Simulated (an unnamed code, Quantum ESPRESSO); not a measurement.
**SmP (Fm-3m): faulty phonon inputs**

What do faulty inputs do to a phonon run on SmP (Fm-3m)?

Program: Quantum ESPRESSO 7.5. Level of theory: DFT PBEsol, scalar-relativistic, plane waves, PseudoDojo norm-conserving, 4f in core pseudopotentials. Results are calculated unless marked as measured.

### Step 1. The structure

Symmetry: Fm-3m, No. 225, cubic system. The conventional cell has a = 5.712 Å, b = 5.712 Å, c = 5.712 Å, α = 90.00°, β = 90.00°, γ = 90.00°. Nearest to Sm lie 6 P at 2.86 Å. Nearest to P lie 6 Sm at 2.86 Å. Farther neighbours are not listed.

Coordinates:

```cif
data_structure
_symmetry_space_group_name_H-M 'Fm-3m'
_symmetry_Int_Tables_number 225
_cell_length_a 5.7125
_cell_length_b 5.7125
_cell_length_c 5.7125
_cell_angle_alpha 90.000
_cell_angle_beta 90.000
_cell_angle_gamma 90.000
_cell_volume 186.41
loop_
_atom_site_label
_atom_site_type_symbol
_atom_site_symmetry_multiplicity
_atom_site_Wyckoff_symbol
_atom_site_fract_x
_atom_site_fract_y
_atom_site_fract_z
_atom_site_occupancy
Sm1 Sm 4 a 0.00000 0.00000 0.00000 1
P1 P 4 b 0.00000 0.50000 0.00000 1
```

### Step 2. Ground state

Perturbation theory inherits every error of the wavefunctions, so the threshold is set near the limit of the arithmetic. Occupations are smeared.

The input, scf.in:

```
&control
   calculation = 'scf'
   prefix = 'x'
   outdir = './tmp'
   pseudo_dir = './pseudo'
   tprnfor = .true.
   tstress = .true.
/
&system
   ibrav = 2
   celldm(1) = 10.79498275
   nat = 2
   ntyp = 2
   ecutwfc = 42.0
   input_dft = 'pbesol'
   occupations = 'smearing'
   smearing = 'mv'
   degauss = 0.02
/
&electrons
   conv_thr = 1.0d-12
   mixing_beta = 0.7
   electron_maxstep = 100
/
ATOMIC_SPECIES
 Sm    150.3600  Sm.upf
 P      30.9738  P.upf
ATOMIC_POSITIONS crystal
 Sm     0.000000000   0.000000000   0.000000000
 P      0.500000000   0.500000000   0.500000000
K_POINTS automatic
 12 12 12 0 0 0
```

Run with:

```console
$ OMP_NUM_THREADS=1 mpirun -n 2 pw.x -nk 2 -in scf.in > scf.out
```

The program printed:

```text
[banners, grids, parts of the stress and lines that vanish by symmetry left out]
Program PWSCF v.7.5
     IMPORTANT: XC functional enforced from input :
     Exchange-correlation= PBESOL
                           (   1   4  10   8   0   0   0)
[...]
kinetic-energy cutoff     =      42.0000  Ry
     charge density cutoff     =     168.0000  Ry
     scf convergence threshold =      1.0E-12
[...]
Exchange-correlation= PBESOL
                           (   1   4  10   8   0   0   0)
[...]
48 Sym. Ops., with inversion, found
[...]
number of k points=    72  Marzari-Vanderbilt smearing, width (Ry)=  0.0200
[...]
End of self-consistent calculation
[...]
the Fermi energy is     9.9387 ev
!    total energy              =     -94.04097165 Ry
[...]
convergence has been achieved in  11 iterations
[...]
atom    1 type  1   force =     0.00000000    0.00000000    0.00000000
     atom    2 type  2   force =     0.00000000    0.00000000   -0.00000000
     Total force =     0.000000     Total SCF correction =     0.000000
[...]
total   stress  (Ry/bohr**3)                   (kbar)     P=       -0.96
[...]
XML data file, charge density, pseudopotentials, collected wavefunctions

   JOB DONE.
```

The job ended after 12 s (2 MPI ranks of Intel Xeon Platinum 8559C (Emerald Rapids), shared host; 19 s of CPU time).

Numbers from this step:

```
volume per atom   : 23.30 Å³
pressure          : -0.09600 GPa
gap on the k-mesh : 0 eV
```

The cell stands at -0.096 GPa, close enough for phonons.

### Step 3. Linear response at Γ

At q = 0 one unit cell holds all displacements; symmetry groups them into irreducible representations that are solved one by one. With smeared occupations no response to a homogeneous field can be asked.

The input, ph.in:

```
phonons
&inputph
   prefix = 'x'
   outdir = './tmp'
   fildyn = 'g.dyn'
   tr2_ph = 1.0d-18
   alpha_mix(1) = 0.4
   nmix_ph = 8
/
0.000000000 0.000000000 0.000000000
```

Run with:

```console
$ OMP_NUM_THREADS=1 mpirun -n 2 ph.x -nk 2 -in ph.in > ph.out
```

The program printed:

```text
[banners, grids, parts of the stress and lines that vanish by symmetry left out]
[banner, memory and clock lines left out]
Program PHONON v.7.5

     ./tmp/x.save/

     IMPORTANT: XC functional enforced from input :
     Exchange-correlation= PBESOL
                           (   1   4  10   8   0   0   0)
     Any further DFT definition will be discarded
     Please, verify this is what you really want

     G-vector sticks info

     Reading collected, re-writing distributed wavefunctions in ./tmp/

     Number and degeneracy of irreps per q-point
       N         xq(1)         xq(2)         xq(3)   N irreps
       1   0.000000000   0.000000000   0.000000000       2
        3   3

     Calculation of q =    0.0000000   0.0000000   0.0000000

     phonons

     bravais-lattice index     =            2
     lattice parameter (alat)  =      10.7950  a.u.
     unit-cell volume          =     314.4893 (a.u.)^3
     number of atoms/cell      =            2
     number of atomic types    =            2
     kinetic-energy cut-off    =      42.0000  Ry
     charge density cut-off    =     168.0000  Ry
     convergence threshold     =      1.0E-18
     beta                      =       0.4000
     number of iterations used =            8
     Exchange-correlation= PBESOL
                           (   1   4  10   8   0   0   0)

     celldm(1)=   10.79498  celldm(2)=    0.00000  celldm(3)=    0.00000
     celldm(4)=    0.00000  celldm(5)=    0.00000  celldm(6)=    0.00000

     crystal axes: (cart. coord. in units of alat)
               a(1) = ( -0.5000  0.0000  0.5000 )
               a(2) = (  0.0000  0.5000  0.5000 )
               a(3) = ( -0.5000  0.5000  0.0000 )

     reciprocal axes: (cart. coord. in units 2 pi/alat)
               b(1) = ( -1.0000 -1.0000  1.0000 )
               b(2) = (  1.0000  1.0000  1.0000 )
               b(3) = ( -1.0000  1.0000 -1.0000 )

     Atoms inside the unit cell:

     Cartesian axes

     site n.  atom      mass           positions (alat units)
        1  Sm    150.3600   tau(    1) = (    0.00000    0.00000    0.00000  )
        2  P      30.9738   tau(    2) = (   -0.50000    0.50000    0.50000  )

     Computing dynamical matrix for
                    q = (   0.0000000   0.0000000   0.0000000 )

     49 Sym.Ops. (with q -> -q+G )

     G cutoff =  495.8992  (  11575 G-vectors)     FFT grid: ( 32, 32, 32)

     number of k points=    72  Marzari-Vanderbilt smearing, width (Ry)=  0.0200
                       cart. coord. in units 2pi/alat
        k(    1) = (   0.0000000   0.0000000   0.0000000), wk =   0.0011574
        k(    2) = (  -0.0833333   0.0833333  -0.0833333), wk =   0.0092593
        k(    3) = (  -0.1666667   0.1666667  -0.1666667), wk =   0.0092593
        [... further k-points left out ...]

     PseudoPot. # 1 for Sm read from file:
     ./pseudo/Sm.upf
     Pseudo is Norm-conserving + core correction, Zval = 11.0
     Using radial grid of 1728 points,  7 beta functions with:
                l(1) =   0
                l(2) =   0
                l(3) =   1
                l(4) =   1
                l(5) =   2
                l(6) =   2
                l(7) =   3

     PseudoPot. # 2 for P  read from file:
     ./pseudo/P.upf
     Pseudo is Norm-conserving + core correction, Zval =  5.0
     Using radial grid of 1298 points,  6 beta functions with:
                l(1) =   0
                l(2) =   0
                l(3) =   1
                l(4) =   1
                l(5) =   2
                l(6) =   2

     Mode symmetry, O_h (m-3m)  point group:

     Atomic displacements:
     There are    2 irreducible representations

     Representation     1      3 modes -  To be done

     Representation     2      3 modes -  To be done

     Alpha used in Ewald sum =   1.7000

     Representation #   1 modes #   1   2   3

     Self-consistent Calculation
      thresh= 1.000E-02 alpha_mix =  0.400 |ddv_scf|^2 =  1.887E-07
      thresh= 4.344E-05 alpha_mix =  0.400 |ddv_scf|^2 =  9.008E-09
      thresh= 9.491E-06 alpha_mix =  0.400 |ddv_scf|^2 =  5.553E-10
      thresh= 2.357E-06 alpha_mix =  0.400 |ddv_scf|^2 =  1.799E-11
      thresh= 4.241E-07 alpha_mix =  0.400 |ddv_scf|^2 =  1.678E-13
      thresh= 4.096E-08 alpha_mix =  0.400 |ddv_scf|^2 =  3.519E-14
      thresh= 1.876E-08 alpha_mix =  0.400 |ddv_scf|^2 =  9.658E-17
      thresh= 9.828E-10 alpha_mix =  0.400 |ddv_scf|^2 =  1.618E-18
      thresh= 1.272E-10 alpha_mix =  0.400 |ddv_scf|^2 =  7.358E-20

     End of self-consistent calculation

     Convergence has been achieved

     Representation #   2 modes #   4   5   6

     Self-consistent Calculation
      thresh= 1.000E-02 alpha_mix =  0.400 |ddv_scf|^2 =  1.140E-06
      thresh= 1.068E-04 alpha_mix =  0.400 |ddv_scf|^2 =  6.970E-08
      thresh= 2.640E-05 alpha_mix =  0.400 |ddv_scf|^2 =  2.958E-09
      thresh= 5.439E-06 alpha_mix =  0.400 |ddv_scf|^2 =  1.217E-10
      thresh= 1.103E-06 alpha_mix =  0.400 |ddv_scf|^2 =  1.739E-12
      thresh= 1.319E-07 alpha_mix =  0.400 |ddv_scf|^2 =  2.455E-13
      thresh= 4.954E-08 alpha_mix =  0.400 |ddv_scf|^2 =  2.021E-15
      thresh= 4.495E-09 alpha_mix =  0.400 |ddv_scf|^2 =  6.130E-18
      thresh= 2.476E-10 alpha_mix =  0.400 |ddv_scf|^2 =  1.153E-18
      thresh= 1.074E-10 alpha_mix =  0.400 |ddv_scf|^2 =  3.072E-21

     End of self-consistent calculation

     Convergence has been achieved

     Number of q in the star =    1
     List of q in the star:
          1   0.000000000   0.000000000   0.000000000

     Diagonalizing the dynamical matrix

     q = (    0.000000000   0.000000000   0.000000000 )

 **************************************************************************
     freq (    1) =      -0.178117 [THz] =      -5.941344 [cm-1]
     freq (    2) =      -0.178117 [THz] =      -5.941344 [cm-1]
     freq (    3) =      -0.178117 [THz] =      -5.941344 [cm-1]
     freq (    4) =       6.811402 [THz] =     227.203906 [cm-1]
     freq (    5) =       6.811402 [THz] =     227.203906 [cm-1]
     freq (    6) =       6.811402 [THz] =     227.203906 [cm-1]
 **************************************************************************

     Mode symmetry, O_h (m-3m)  point group:

     freq (   1-   3) =         -5.9  [cm-1]   --> T_1u G_15  G_4- I
     freq (   4-   6) =        227.2  [cm-1]   --> T_1u G_15  G_4- I
```

Elapsed: 2.2 min, on 2 MPI ranks.

This step gave:

| Item | Value |
| --- | --- |
| largest acoustic frequency at the zone centre before the sum rule | -5.94 cm⁻¹ |
| highest optical zone-centre mode (no LO-TO term) | 227.2 cm⁻¹ |
| lowest optical zone-centre mode | 227.2 cm⁻¹ |

Optical modes; normalised displacements of the dynamical-matrix file. The modes at Γ (shares of kinetic energy by element, %):

| mode | frequency (cm⁻¹) | symmetry | Sm % | P % |
| --- | --- | --- | --- | --- |
| 1 | 227.2 | T1u | 17 | 83 |
| 2 | 227.2 | T1u | 17 | 83 |
| 3 | 227.2 | T1u | 17 | 83 |

Displacements in mode 3 (227.2 cm⁻¹), the largest set to 1:
```
Sm1  0.10 -0.21 -0.06
P2  -0.48  1.00  0.31
```

The acoustic modes at Γ come out as far as 5.9 cm⁻¹ from zero, where they should vanish, a small numerical error.

### Step 4. Zone-centre response: a field response of a metal

It starts from a fresh copy of the ground state of step 2.

ph.in, as its differences from that of step 3:

```diff
@@ -4,4 +4,5 @@
    outdir = './tmp'
-   fildyn = 'g.dyn'
+   fildyn = 'b.dyn'
    tr2_ph = 1.0d-18
+   epsil = .true.
    alpha_mix(1) = 0.4
```

The program printed:

```text
[banner, memory and clock lines left out]
Program PHONON v.7.5

     ./tmp/x.save/

     IMPORTANT: XC functional enforced from input :
     Exchange-correlation= PBESOL
                           (   1   4  10   8   0   0   0)
     Any further DFT definition will be discarded
     Please, verify this is what you really want

     G-vector sticks info

     Reading collected, re-writing distributed wavefunctions in ./tmp/

 %%%%%%%%%%%%%%%%%%%%%%%%%%%%%%%%%%%%%%%%%%%%%%%%%%%%%%%%%%%%%%%%%%%%%%%%%%%%%%
     Error in routine phq_readin (1):
     no elec. field with metals
 %%%%%%%%%%%%%%%%%%%%%%%%%%%%%%%%%%%%%%%%%%%%%%%%%%%%%%%%%%%%%%%%%%%%%%%%%%%%%%

     stopping ...
[abort message of the MPI launcher left out]
[abort message of the MPI launcher left out]

```

Wall time 1.6 s (2 MPI ranks).

The program refused the input: “Error in routine phq_readin (1): no elec. field with metals”.

The fault: a field response of a metal.

A metal screens a static field, so ε∞ and Born charges aren't defined; the key has to go.

### Step 5. Self-consistent run for the response: the stress asked of a hybrid functional under k-point pools

A fault is put into the input on purpose.

scf.in, as its differences from that of step 2:

```diff
@@ -14,3 +14,3 @@
    ecutwfc = 42.0
-   input_dft = 'pbesol'
+   input_dft = 'pbe0'
    occupations = 'smearing'
@@ -20,5 +20,5 @@
 &electrons
-   conv_thr = 1.0d-12
+   conv_thr = 1.0d-10
    mixing_beta = 0.7
-   electron_maxstep = 100
+   electron_maxstep = 60
 /
@@ -31,2 +31,2 @@
 K_POINTS automatic
- 12 12 12 0 0 0
+ 2 2 2 0 0 0
```

Run with:

```console
$ OMP_NUM_THREADS=1 mpirun -n 2 pw.x -nk 2 -in scf.in > scf.out
```

The program printed:

```text
[banner, memory and clock lines left out]
Program PWSCF v.7.5

     IMPORTANT: XC functional enforced from input :
     Exchange-correlation= PBE0
                           (   6   4   8   4   0   0   0)
     EXX-fraction              =        0.25
     Any further DFT definition will be discarded
     Please, verify this is what you really want

     Message from routine setup :
     BEWARE: nonlinear core correction is not consistent with hybrid XC

 %%%%%%%%%%%%%%%%%%%%%%%%%%%%%%%%%%%%%%%%%%%%%%%%%%%%%%%%%%%%%%%%%%%%%%%%%%%%%%
     Error in routine setup (1):
     stress for hybrid functionals not available with pools
 %%%%%%%%%%%%%%%%%%%%%%%%%%%%%%%%%%%%%%%%%%%%%%%%%%%%%%%%%%%%%%%%%%%%%%%%%%%%%%

     stopping ...
[abort message of the MPI launcher left out]
[abort message of the MPI launcher left out]

```

Wall time 1 s (2 MPI ranks).

The program refused the input: “Error in routine setup (1): stress for hybrid functionals not available with pools”.

The fault: the stress asked of a hybrid functional under k-point pools.

Without stress or pools pw.x would run, but ph.x has no response for exact exchange either; displaced cells are the way.

### Step 6. Results

- A field response of a metal (ph.x): refused: Error in routine phq_readin (1): no elec. field with metals
- The stress asked of a hybrid functional under k-point pools (pw.x): refused: Error in routine setup (1): stress for hybrid functionals not available with pools

In words: An error message ends the chain for a field response of a metal and the stress asked of a hybrid functional under k-point pools.

[Host names and launcher messages were left out of these logs when they were recorded.]

[Logs are printed without paths, hosts, clocks, repeated set-up lines and the standing remarks that a program may print on its own settings, such as how far it seeks lower states.]

[Hosts, paths, dates, database ids (printed as entryN), source tags and the programs' standing remarks are cut or masked in the printed files.]
